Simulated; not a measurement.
```cif
data_cdbr2
_symmetry_space_group_name_H-M 'P 1'
_symmetry_Int_Tables_number 1
_cell_length_a 3.8430
_cell_length_b 3.8430
_cell_length_c 24.4208
_cell_angle_alpha 90.000
_cell_angle_beta 90.000
_cell_angle_gamma 120.000
_cell_volume 312.34
loop_
_atom_site_label
_atom_site_type_symbol
_atom_site_fract_x
_atom_site_fract_y
_atom_site_fract_z
_atom_site_occupancy
Br1 Br 0.33333 0.66667 0.68502 1
Cd2 Cd 0.66667 0.33333 0.62088 1
Br3 Br 0.00000 0.00000 0.55692 1
Br4 Br 0.66667 0.33333 0.44304 1
Cd5 Cd 0.33333 0.66667 0.37915 1
Br6 Br 0.00000 0.00000 0.31499 1
_calc_subject 'Bands by layer and vacuum level of bilayer T-CdBr2'
_calc_method 'DFT, LDA, plane-wave PAW, default files, scalar-relativistic'
_calc_program 'unnamed code'
_calc_settings_of_one_run 'cutoff 420 eV, 12×12×1 k-mesh, Fermi-Dirac occupations, smearing width 0.02 eV, photon energies (21.2, 40.8, 900, 1486.7, 9251.7) eV, gaussian fwhm 0.45 eV, lorentzian fwhm at zero 0.2 eV, lorentzian slope 0.05 eV per eV, sample temperature 20 K, light unpolarised, analyser angle 60 deg from the beam (unpolarised) or the polarisation (linear), emission gaussian fwhm 0.2 eV, emission angle 60 deg from the normal, DOS method Gaussian, spectral half width 0.15 eV, supercell matrix ([1, 0, 0], [0, 1, 0], [0, 0, 1]), paw'
_calc_cost '5 runs, 2 min in all on 4 threads of Arm Neoverse V1, shared host (the runs of this entry)'
_calc_notes 'The program’s warnings: gradients without spin orbit and xc potential rough in thin density. Spin–orbit coupling is left out, which matters for the heavy atoms here. The affinity uses the Kohn–Sham gap, which is too small, so the true affinity is lower and the true ionisation potential usually higher.'
_calc_ionisation_potential '7.12 eV'
_calc_electron_affinity_kohn_sham '4.12 eV'
```

[Logs are printed without paths, hosts, clocks, repeated set-up lines and the standing remarks that a program may print on its own settings, such as how far it seeks lower states.]

[Hosts, paths, dates, database ids (printed as entryN), source tags and the programs' standing remarks are cut or masked in the printed files.]

[Maps of the electrostatic potential energy from the program leave out the sawtooth potential of an applied field or a dipole correction, so their vacuum need not be flat; work functions include it.]
